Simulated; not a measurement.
**The hydrogen interstitial H_i (4-fold void) in LaNbO4 (C2/c) at charge +1**

One charge state (+1) of a hydrogen interstitial in LaNbO4 (C2/c), run in a cell of 96 host atoms with 1 H put in.

Program: an electronic-structure code. Level of theory: plane-wave PAW DFT, LDA; relaxation and single points of a defect supercell at fixed charge in a uniform background. Results are calculated unless marked as measured.

### Step 1. The structure

The cell holds 97 atoms: 16 La, 16 Nb, 64 O and 1 H. Cell: a = 12.368 Å, b = 11.056 Å, c = 13.348 Å, α = 67.8°, β = 51.1°, γ = 87.8°. It derives from LaNbO4 (space group C2/c). Nearest the centre at fractional (0.700, 0.525, 0.450): H97 at 0.00 Å, O35 at 2.14 Å, O88 at 2.14 Å, O27 at 2.22 Å, O79 at 2.22 Å, O95 at 2.46 Å, O44 at 2.46 Å, La6 at 2.56 Å. The cell carries charge +1.

The host's dielectric constants go in as inputs: principal values (4.81, 4.83, 5.39) for the electrons alone, principal values (15.08, 15.91, 33.39) with the ions, computed on the host (DFPT, PBEsol, on the LDA cell), and a cell off the functional's own equilibrium shifts the ionic part.

The cell's shortest repeat is 11.1 Å.

### Step 2. Relaxation, LDA

Each atom starts 0.08 Å or so off its site in a random direction. Forces are taken at the zone centre alone. The cell holds 1 electron fewer than the neutral one, with a uniform background that keeps it neutral on the whole.

File qp1.relax_smeared/input.yaml:

```yaml
crystal:
  lattice:
    - [-3.29968589, 11.26675315, 3.89011596]
    - [3.8579611, 0.0, 3.95941895]
    - [7.15764699, 11.26675315, 0.06930298]
  atoms:
    - { symbol: La, position: [0.0592742, 0.6907258, 0.3092742] }
    - { symbol: La, position: [0.0592742, 0.6907258, 0.8092742] }
    - { symbol: La, position: [0.5592742, 0.1907258, 0.3092742] }
    - { symbol: La, position: [0.5592742, 0.1907258, 0.8092742] }
    - { symbol: La, position: [0.4407258, 0.8092742, 0.1907258] }
    - { symbol: La, position: [0.4407258, 0.8092742, 0.6907258] }
    - { symbol: La, position: [0.9407258, 0.3092742, 0.1907258] }
    - { symbol: La, position: [0.9407258, 0.3092742, 0.6907258] }
    - { symbol: Nb, position: [0.32593674, 0.42406326, 0.07593674] }
    - { symbol: Nb, position: [0.32593674, 0.42406326, 0.57593674] }
    - { symbol: Nb, position: [0.82593674, 0.92406326, 0.07593674] }
    - { symbol: Nb, position: [0.82593674, 0.92406326, 0.57593674] }
    - { symbol: Nb, position: [0.17406326, 0.07593674, 0.42406326] }
    - { symbol: Nb, position: [0.17406326, 0.07593674, 0.92406326] }
    - { symbol: Nb, position: [0.67406326, 0.57593674, 0.42406326] }
    - { symbol: Nb, position: [0.67406326, 0.57593674, 0.92406326] }
    - { symbol: O, position: [0.25175897, 0.05022672, 0.21776231] }
    - { symbol: O, position: [0.25175897, 0.05022672, 0.71776231] }
    - { symbol: O, position: [0.75175897, 0.55022672, 0.21776231] }
    - { symbol: O, position: [0.75175897, 0.55022672, 0.71776231] }
    - { symbol: O, position: [0.46776231, 0.73025201, 0.00175897] }
    - { symbol: O, position: [0.46776231, 0.73025201, 0.50175897] }
    - { symbol: O, position: [0.96776231, 0.23025201, 0.00175897] }
    - { symbol: O, position: [0.96776231, 0.23025201, 0.50175897] }
    - { symbol: O, position: [0.24824103, 0.44977328, 0.28223769] }
    - { symbol: O, position: [0.24824103, 0.44977328, 0.78223769] }
    - { symbol: O, position: [0.74824103, 0.94977328, 0.28223769] }
    - { symbol: O, position: [0.74824103, 0.94977328, 0.78223769] }
    - { symbol: O, position: [0.03223769, 0.76974799, 0.49824103] }
    - { symbol: O, position: [0.03223769, 0.76974799, 0.99824103] }
    - { symbol: O, position: [0.53223769, 0.26974799, 0.49824103] }
    - { symbol: O, position: [0.53223769, 0.26974799, 0.99824103] }
    - { symbol: O, position: [0.39087801, 0.44713616, 0.40356348] }
    - { symbol: O, position: [0.39087801, 0.44713616, 0.90356348] }
    - { symbol: O, position: [0.89087801, 0.94713616, 0.40356348] }
    - { symbol: O, position: [0.89087801, 0.94713616, 0.90356348] }
    - { symbol: O, position: [0.15356348, 0.50842236, 0.14087801] }
    - { symbol: O, position: [0.15356348, 0.50842236, 0.64087801] }
    - { symbol: O, position: [0.65356348, 0.00842236, 0.14087801] }
    - { symbol: O, position: [0.65356348, 0.00842236, 0.64087801] }
    - { symbol: O, position: [0.10912199, 0.05286384, 0.09643652] }
    - { symbol: O, position: [0.10912199, 0.05286384, 0.59643652] }
    - { symbol: O, position: [0.60912199, 0.55286384, 0.09643652] }
    - { symbol: O, position: [0.60912199, 0.55286384, 0.59643652] }
    - { symbol: O, position: [0.34643652, 0.99157764, 0.35912199] }
    - { symbol: O, position: [0.34643652, 0.99157764, 0.85912199] }
    - { symbol: O, position: [0.84643652, 0.49157764, 0.35912199] }
    - { symbol: O, position: [0.84643652, 0.49157764, 0.85912199] }
  supercell: [1, 2, 1]
  defects:
    - { interstitial: { symbol: H, position: [0.700494, 0.524753, 0.450494] } }
total_charge: 1
basis:
  ecutwfc: 420
  xc_grid: 2
hamiltonian:
  xc: lda
kpoints:
  mp_grid: { grid: [1, 1, 1] }
scf:
  occupations: { method: fermi_dirac, width: 0.01 }
  max_iter: 80
output:
  forces: true
  charged_corrections:
    epsilon: [[5.2, 0.0, -0.27], [0.0, 4.83, 0.0], [-0.27, 0.0, 5.0]]
    static_epsilon: [[26.35, 0.0, -8.57], [0.0, 15.08, 0.0], [-8.57, 0.0, 22.95]]
relax:
  f_tol: 0.01
  max_steps: 80
  random_displacement: { amplitude: 0.08, seed: 7 }
checkpoint:
  write: "../qp1.relax_smeared.run"
  compress: false
  write_wavefunctions: true
  write_every: 100000
```

On the command line:

```console
$ dft run input.yaml --threads 4 --pin off --max-ram 7536MiB --backend cpu --events-out ev --progress --plain --runs-dir out
```

Numbers of over 12 decimals in the logs are rounded to 6 here.

The log of the run:

```text
[... repeated set-up lines and file paths are left out, and long positions are rounded to six places ...]
Engine: dft, x86_64-unknown-linux-gnu
Pseudopotentials: kind: paw
Pseudopotential: La, paw, valence charge 11, recommended cutoff 420 eV (normal), La.paw
Pseudopotential: Nb, paw, valence charge 13, recommended cutoff 420 eV (normal), Nb.paw
Pseudopotential: O, paw, valence charge 6, recommended cutoff 420 eV (normal), O.paw
Pseudopotential: H, paw, valence charge 1, recommended cutoff 420 eV (normal), H.paw
Functional definition: SPW92
  exchange = slater_x
  correlation = pw_c
Crystal: 97 atoms, lattice volume = 1265.155 Å³
Basis set: ecut = 420 eV, 24725 PW (Γ), exchange–correlation on 180×150×180 points (8 copies of the dense FFT grid, shifted against one another)
Bands: 481, of which v1, the nominal top of the filled ones, is band 384 counted from 1 (383 counted from 0)
Symmetry: 1 space group operations
k-points: 1
Non-local potential: La, projectors of the file, l = 0: 3, l = 1: 2, l = 2: 2, l = 3: 3
Non-local potential: Nb, projectors of the file, l = 0: 3, l = 1: 2, l = 2: 2, l = 3: 1
Non-local potential: O, projectors of the file, l = 0: 2, l = 1: 2, l = 2: 1
Non-local potential: H, projectors of the file, l = 0: 2, l = 1: 1
PAW form: soft (Blöchl's): semilocal exchange-correlation on the pseudo side does not see the compensation charge
PAW frozen core: La, regenerated for the run's functional, and the local potential with it (the file was generated under x = pbe(κ = 0.804, μ = 0.219515), c = pbe(β = 0.066725))
PAW frozen core: Nb, regenerated for the run's functional, and the local potential with it (the file was generated under x = pbe(κ = 0.804, μ = 0.219515), c = pbe(β = 0.066725))
PAW frozen core: O, regenerated for the run's functional, and the local potential with it (the file was generated under x = pbe(κ = 0.804, μ = 0.219515), c = pbe(β = 0.066725))
PAW one-centre angular grid: La, 590 points (default); XC on 64 Gauss nodes
PAW one-centre angular grid: Nb, 590 points (default); XC on 64 Gauss nodes
PAW one-centre angular grid: O, 110 points (default); XC on 64 Gauss nodes
PAW one-centre angular grid: H, 110 points (default); XC on 64 Gauss nodes
Initial density: superposition of atomic densities (neutral atoms scaled as one to the charged cell's electrons: chi_scale 0, normalization atom), corrected by the library's trained network
Initial wavefunctions: pseudopotential atomic-orbital guess
Functional: x = slater, c = lda
SCF iter   1: F=—  HF=-204003.676362 eV  |F-HF|=—  |Δ(HF+E_count)|=         —  Δρ=1.90e-2  dr2=6.65e0  ethr=1.77e-3  ⟨swp⟩=5.0  Hψ=1733  notcnv=0  defer=81
preconditioner: auto → Resta (q_TF=auto, 2.511 Å⁻¹)  ε∞=6.0  [insulator: Δε(μ)=1.667 eV  Ē_g=11.488 eV  σ=0.010 eV  W_gap=1.00  n_scr=342 (ndim 8)  ℏωp=25.7 eV  f_vac=0.025  D(μ)=0.00/eV (n_scr^D=0)  ε∞_Penn≈6.0]
SCF iter   2: F=—  HF=-204002.292686 eV  |F-HF|=—  |Δ(HF+E_count)|=    1.38e0  Δρ=7.78e-3  dr2=1.08e0  ethr=8.66e-4  ⟨swp⟩=3.0  Hψ=752  notcnv=0  defer=92
SCF iter   3: F=—  HF=-204002.090850 eV  |F-HF|=—  |Δ(HF+E_count)|=   2.02e-1  Δρ=3.29e-3  dr2=1.80e-1  ethr=1.40e-4  ⟨swp⟩=4.0  Hψ=592  notcnv=0  defer=92
SCF iter   4: F=—  HF=-204002.050335 eV  |F-HF|=—  |Δ(HF+E_count)|=   4.05e-2  Δρ=1.48e-3  dr2=2.13e-2  ethr=2.34e-5  ⟨swp⟩=3.0  Hψ=881  notcnv=0  defer=92
SCF iter   5: F=—  HF=-204002.049808 eV  |F-HF|=—  |Δ(HF+E_count)|=   5.27e-4  Δρ=1.17e-3  dr2=2.07e-2  ethr=2.77e-6  ⟨swp⟩=3.0  Hψ=713  notcnv=0  defer=92
SCF iter   6: F=—  HF=-204002.046179 eV  |F-HF|=—  |Δ(HF+E_count)|=   3.63e-3  Δρ=3.26e-4  dr2=2.90e-3  ethr=2.70e-6  ⟨swp⟩=2.0  Hψ=696  notcnv=0  defer=92
SCF iter   7: F=—  HF=-204002.045876 eV  |F-HF|=—  |Δ(HF+E_count)|=   3.02e-4  Δρ=2.27e-4  dr2=9.11e-4  ethr=3.78e-7  ⟨swp⟩=2.0  Hψ=709  notcnv=0  defer=92
SCF iter   8: F=—  HF=-204002.047804 eV  |F-HF|=—  |Δ(HF+E_count)|=   1.93e-3  Δρ=1.02e-4  dr2=1.64e-4  ethr=1.19e-7  ⟨swp⟩=2.0  Hψ=785  notcnv=0  defer=92
SCF iter   9: F=—  HF=-204002.047780 eV  |F-HF|=—  |Δ(HF+E_count)|=   2.37e-5  Δρ=2.73e-5  dr2=1.67e-5  ethr=2.14e-8  ⟨swp⟩=2.0  Hψ=630  notcnv=0  defer=92
SCF iter  10: F=-204002.047778 eV  HF=-204002.047779 eV  |F-HF|=1.47e-6  |Δ(HF+E_count)|=   6.50e-7  Δρ=1.41e-5  dr2=2.46e-6  ethr=3.26e-10  ⟨swp⟩=4.0  Hψ=1481  notcnv=0
SCF 1 converged in 10 iterations: F = -204002.047778 eV  dr2 = 2.46e-6
  greatest PAW one-centre occupation: 0.998 electrons in one spin orbital (limit 2), on the Nb atom at site 8 (counted from 0), in its partial waves of l = 0
relax step   1: F+E_penalty+E_count = -204002.04777786 eV  Δ(F+E_penalty+E_count) = +0.000e0 eV  max|allowed force component| = 4.090e0 eV/Å  Δτ_max = 0.0000 Å  (10 SCF iters, dr2 threshold 2.50e-6 eV, accepted)
[... the SCF cycles and remarks between the steps are left out from here to the last step ...]
relax step   2: F+E_penalty+E_count = -204006.67040576 eV  Δ(F+E_penalty+E_count) = -4.623e0 eV  max|allowed force component| = 2.054e0 eV/Å  Δτ_max = 0.1918 Å  (8 SCF iters, dr2 threshold 1.00e-4 eV, accepted)
relax step   3: F+E_penalty+E_count = -204007.94840452 eV  Δ(F+E_penalty+E_count) = -1.278e0 eV  max|allowed force component| = 1.811e0 eV/Å  Δτ_max = 0.1949 Å  (7 SCF iters, dr2 threshold 1.00e-4 eV, accepted)
relax step   4: F+E_penalty+E_count = -204008.84093233 eV  Δ(F+E_penalty+E_count) = -8.925e-1 eV  max|allowed force component| = 2.620e0 eV/Å  Δτ_max = 0.1969 Å  (6 SCF iters, dr2 threshold 1.00e-4 eV, accepted)
relax step   5: F+E_penalty+E_count = -204009.84020902 eV  Δ(F+E_penalty+E_count) = -9.993e-1 eV  max|allowed force component| = 2.649e0 eV/Å  Δτ_max = 0.1959 Å  (6 SCF iters, dr2 threshold 1.00e-4 eV, accepted)
relax step   6: F+E_penalty+E_count = -204010.67101502 eV  Δ(F+E_penalty+E_count) = -8.308e-1 eV  max|allowed force component| = 1.444e0 eV/Å  Δτ_max = 0.1917 Å  (6 SCF iters, dr2 threshold 1.00e-4 eV, accepted)
relax step   7: F+E_penalty+E_count = -204011.03554290 eV  Δ(F+E_penalty+E_count) = -3.645e-1 eV  max|allowed force component| = 1.377e0 eV/Å  Δτ_max = 0.1973 Å  (6 SCF iters, dr2 threshold 1.00e-4 eV, accepted)
relax step   8: F+E_penalty+E_count = -204011.10180889 eV  Δ(F+E_penalty+E_count) = -6.627e-2 eV  max|allowed force component| = 1.746e0 eV/Å  Δτ_max = 0.1959 Å  (6 SCF iters, dr2 threshold 1.00e-4 eV, accepted)
relax step   9: F+E_penalty+E_count = -204011.27560965 eV  Δ(F+E_penalty+E_count) = -1.738e-1 eV  max|allowed force component| = 6.513e-1 eV/Å  Δτ_max = 0.1985 Å  (5 SCF iters, dr2 threshold 1.00e-4 eV, accepted)
relax step  10: F+E_penalty+E_count = -204011.37021036 eV  Δ(F+E_penalty+E_count) = -9.460e-2 eV  max|allowed force component| = 5.028e-1 eV/Å  Δτ_max = 0.2000 Å  (6 SCF iters, dr2 threshold 5.90e-5 eV, accepted)
relax step  11: F+E_penalty+E_count = -204011.42144943 eV  Δ(F+E_penalty+E_count) = -5.124e-2 eV  max|allowed force component| = 2.092e-1 eV/Å  Δτ_max = 0.1832 Å  (6 SCF iters, dr2 threshold 3.52e-5 eV, accepted)
relax step  12: F+E_penalty+E_count = -204011.42999663 eV  Δ(F+E_penalty+E_count) = -8.547e-3 eV  max|allowed force component| = 1.673e-1 eV/Å  Δτ_max = 0.0833 Å  (6 SCF iters, dr2 threshold 7.57e-6 eV, accepted)
relax step  13: F+E_penalty+E_count = -204011.43371815 eV  Δ(F+E_penalty+E_count) = -3.722e-3 eV  max|allowed force component| = 5.122e-2 eV/Å  Δτ_max = 0.0218 Å  (5 SCF iters, dr2 threshold 4.84e-6 eV, accepted)
relax step  14: F+E_penalty+E_count = -204011.43431385 eV  Δ(F+E_penalty+E_count) = -5.957e-4 eV  max|allowed force component| = 2.074e-2 eV/Å  Δτ_max = 0.0067 Å  (6 SCF iters, dr2 threshold 2.46e-7 eV, accepted)
SCF iter   1: F=—  HF=-204011.432470 eV  |F-HF|=—  |Δ(HF+E_count)|=         —  Δρ=8.49e-5  dr2=5.72e-5  ethr=6.35e-8  ⟨swp⟩=5.0  Hψ=1176  notcnv=0  defer=93
SCF iter   2: F=—  HF=-204011.434452 eV  |F-HF|=—  |Δ(HF+E_count)|=   1.98e-3  Δρ=4.23e-5  dr2=1.28e-5  ethr=7.45e-9  ⟨swp⟩=2.0  Hψ=858  notcnv=0  defer=93
SCF iter   3: F=—  HF=-204011.434449 eV  |F-HF|=—  |Δ(HF+E_count)|=   2.52e-6  Δρ=2.09e-5  dr2=4.24e-6  ethr=1.67e-9  ⟨swp⟩=2.0  Hψ=692  notcnv=0  defer=93
SCF iter   4: F=—  HF=-204011.434448 eV  |F-HF|=—  |Δ(HF+E_count)|=   9.14e-7  Δρ=3.99e-6  dr2=2.34e-7  ethr=5.52e-10  ⟨swp⟩=2.0  Hψ=692  notcnv=0  defer=93
SCF iter   5: F=-204011.434448 eV  HF=-204011.434448 eV  |F-HF|=4.18e-8  |Δ(HF+E_count)|=   3.83e-8  Δρ=2.17e-6  dr2=5.83e-8  ethr=1.30e-11  ⟨swp⟩=4.0  Hψ=1637  notcnv=0
SCF 15 converged in 5 iterations: F = -204011.434448 eV  dr2 = 5.83e-8
relax step  15: F+E_penalty+E_count = -204011.43444824 eV  Δ(F+E_penalty+E_count) = -1.344e-4 eV  max|allowed force component| = 9.999e-3 eV/Å  Δτ_max = 0.0011 Å  (5 SCF iters, accepted)
NSCF: frozen V_eff on 1 k-points
the band table was solved once a step of the walk had ended and its energy, with any forces and stress, was formed, with the checks that follow a solve (2045 applications of the Hamiltonian). They found nothing against the state; [...]
SCF converged after 5 iterations
Free energy (F): -204011.434448 eV
Harris-Foulkes:  -204011.434448 eV  (|F-HF|=4.18e-8)
Internal energy: -204011.434448 eV  (E = F + TS)
E sigma→0 (E₀):  -204011.434448 eV
Fermi energy:    11.146402 eV
--- Per-component energies (eV) ---
  E_band       = -2502.938022
  E_kinetic    = 20613.047282
  E_local      = -42807.482303  (includes V_loc(G=0)·N_el)
  E_nonlocal   = 6712.933726
  E_hartree    = 14973.261758
  E_xc         = -9680.585986
  E_vxc        = -11773.312637  (∫ρ·V_xc dr)
  E_paw        = -140751.089816  (= ΣΔE_a)
  E_vpaw       = -5194.804894  (= ΣTr[D̂ρ^β])
  E_aug_tail   = 0.159680  (compensation charges beyond the density's cutoff)
  E_ewald      = -53089.856335
  E_core_change = 18.177546  (= ΣΔE_core)
  E_smearing   = -0.000000  (= −TS)
  E_closure    = -0.000000  (closes the sum)
  E_deformation_potential = 19.751315  (in the stress; not in F)
  Σ components = -204011.434448   (vs F -204011.434448, Δ=0.00e0)
--- Forces (eV/Å), atoms counted from 1 ---
  atom   1  La    -0.00352219     0.00053264     0.00061185
  atom   2  La     0.00025404     0.00099078     0.00147385
  [... 3 atoms left out ...]
  atom   6  La    -0.00143766     0.00115208    -0.00311667
  [... 5 atoms left out ...]
  atom  12  Nb    -0.00055788    -0.00876026     0.00047331
  [... 14 atoms left out ...]
  atom  27  O     -0.00012204    -0.00147290     0.00047985
  [... 7 atoms left out ...]
  atom  35  O      0.00233837     0.00261927     0.00050647
  [... 8 atoms left out ...]
  atom  44  O      0.00120426    -0.00028853     0.00060869
  [... 10 atoms left out ...]
  atom  55  La    -0.00120219    -0.00102228    -0.00064053
  [... 23 atoms left out ...]
  atom  79  O      0.00303826    -0.00173790     0.00146467
  [... 8 atoms left out ...]
  atom  88  O     -0.00308305    -0.00008667     0.00999896
  [... 6 atoms left out ...]
  atom  95  O      0.00154156     0.00163779    -0.00220192
  [... 1 atom left out ...]
  atom  97  H      0.00137583     0.00431612    -0.00820661
  max |Σ_I F_I| component: 4.27e-5 eV/Å
--- Charged-cell corrections in eV (Makov–Payne, q = +1.000 e, ε = [[26.350, 0.000, -8.570], [0.000, 15.080, 0.000], [-8.570, 0.000, 22.950]]) ---
  F (periodic)     = -204011.434448  (uncorrected; the corrections below are reported, never added to it)
  E_corr1          = +0.091523  (monopole, q²α_M/2ε̄L, of the cell on which ε is isotropic)
  F Makov-Payne    = -204011.342925  (F + E_corr1; no measured alignment; for a localised charge, not one spread in a band: unchecked)
  no potential alignment in this run, which stands beside a crystal: run the host's input off dft write-host-input, and read the two finished runs by dft place-levels (neither reads a slab, a wire or a sheet, whose cell leaves a vacuum)
--- Band table (eV) ---
  k-point 0: bands = ["-44.9278", "-44.6943", "-44.6811", "-44.6148", [... 473 left out ...] "14.9968", "14.9983", "15.0062", "15.0116"]
--- Relaxed structure (15 steps of the walk, 15 accepted, 0 SCFs on fresh bases) ---
  F+E_penalty+E_count = -204011.43444824 eV   max|allowed force component| = 9.999e-3 eV/Å
  atoms:
    - { symbol: La, position: [0.059471, 0.343938, 0.307653] }
    - { symbol: La, position: [0.057622, 0.344455, 0.809091] }
    [... 3 atoms left out ...]
    - { symbol: La, position: [0.436633, 0.401906, 0.691069] }
    [... 5 atoms left out ...]
    - { symbol: Nb, position: [0.843713, 0.453737, 0.573995] }
    [... 14 atoms left out ...]
    - { symbol: O, position: [0.746917, 0.474929, 0.283672] }
    [... 7 atoms left out ...]
    - { symbol: O, position: [0.891806, 0.472444, 0.406255] }
    [... 8 atoms left out ...]
    - { symbol: O, position: [0.607069, 0.276185, 0.596923] }
    [... 10 atoms left out ...]
    - { symbol: La, position: [0.939017, 0.653986, 0.191031] }
    [... 23 atoms left out ...]
    - { symbol: O, position: [0.527919, 0.633945, 0.499458] }
    [... 8 atoms left out ...]
    - { symbol: O, position: [0.669411, 0.518804, 0.620234] }
    [... 6 atoms left out ...]
    - { symbol: O, position: [0.830077, 0.732506, 0.374645] }
    [... 1 atom left out ...]
    - { symbol: H, position: [0.727175, 0.603235, 0.520871] }
```

It took 1.8 min on 4 threads of Intel Xeon Platinum 8488C (Sapphire Rapids), shared host; peak memory 2.2 GiB.

Relaxation path:

| step | energy less that of the first step (eV) | largest force component (eV/Å) |
| --- | --- | --- |
| 1 | 0.0000 | 4.0898 |
| 2 | -4.6226 | 2.0541 |
| 3 | -5.9006 | 1.8108 |
| 4 | -6.7932 | 2.6204 |
| 5 | -7.7924 | 2.6493 |
| 6 | -8.6232 | 1.4443 |
| 7 | -8.9878 | 1.3774 |
| 8 | -9.0540 | 1.7461 |
| 9 | -9.2278 | 0.6513 |
| 10 | -9.3224 | 0.5028 |
| 11 | -9.3737 | 0.2092 |
| 12 | -9.3822 | 0.1673 |
| 13 | -9.3859 | 0.0512 |
| 14 | -9.3865 | 0.0207 |
| 15 | -9.3867 | 0.0100 |

The atoms that moved most (Å, from the sites as typed, ahead of the random displacement, the mean shift of all atoms taken out):

| atom | dx | dy | dz | length |
| --- | --- | --- | --- | --- |
| H97 | 1.015 | 1.097 | 0.730 | 1.663 |
| Nb12 | -0.143 | 0.182 | 0.004 | 0.231 |
| O88 | -0.094 | -0.051 | 0.176 | 0.206 |
| O95 | 0.056 | -0.006 | -0.167 | 0.177 |
| Nb63 | 0.055 | -0.109 | 0.001 | 0.122 |
| O28 | -0.092 | -0.063 | -0.018 | 0.113 |
| O72 | -0.042 | 0.044 | 0.027 | 0.067 |
| O20 | -0.041 | 0.001 | -0.044 | 0.060 |

The largest force component ends at 0.0100 eV/Å, within the tolerance of 0.01 eV/Å. The energy fell by 9.39 eV, counted from the randomly displaced start.

Neighbours of H97 at the end:

| atom | distance (Å) |
| --- | --- |
| O88 | 1.033 |
| O95 | 1.545 |
| Nb12 | 2.350 |
| Nb63 | 2.397 |
| O35 | 2.472 |
| O92 | 2.497 |
| O79 | 2.649 |
| O72 | 2.883 |

Among the atoms that came to bonding distance: O88–H97 1.03 Å (from 2.14).

(Continued in part 2 of 2.)

[Logs are printed without paths, hosts, clocks, repeated set-up lines and the standing remarks that a program may print on its own settings, such as how far it seeks lower states.]

[Hosts, paths, dates, database ids (printed as entryN), source tags and the programs' standing remarks are cut or masked in the printed files.]

[A defect's name tells the site on which it was built; relaxed atoms can leave that site.]

[For some hosts the program warned that the k-mesh of the response run may be too coarse for force constants and the static dielectric constant; such warnings are not shown here.]
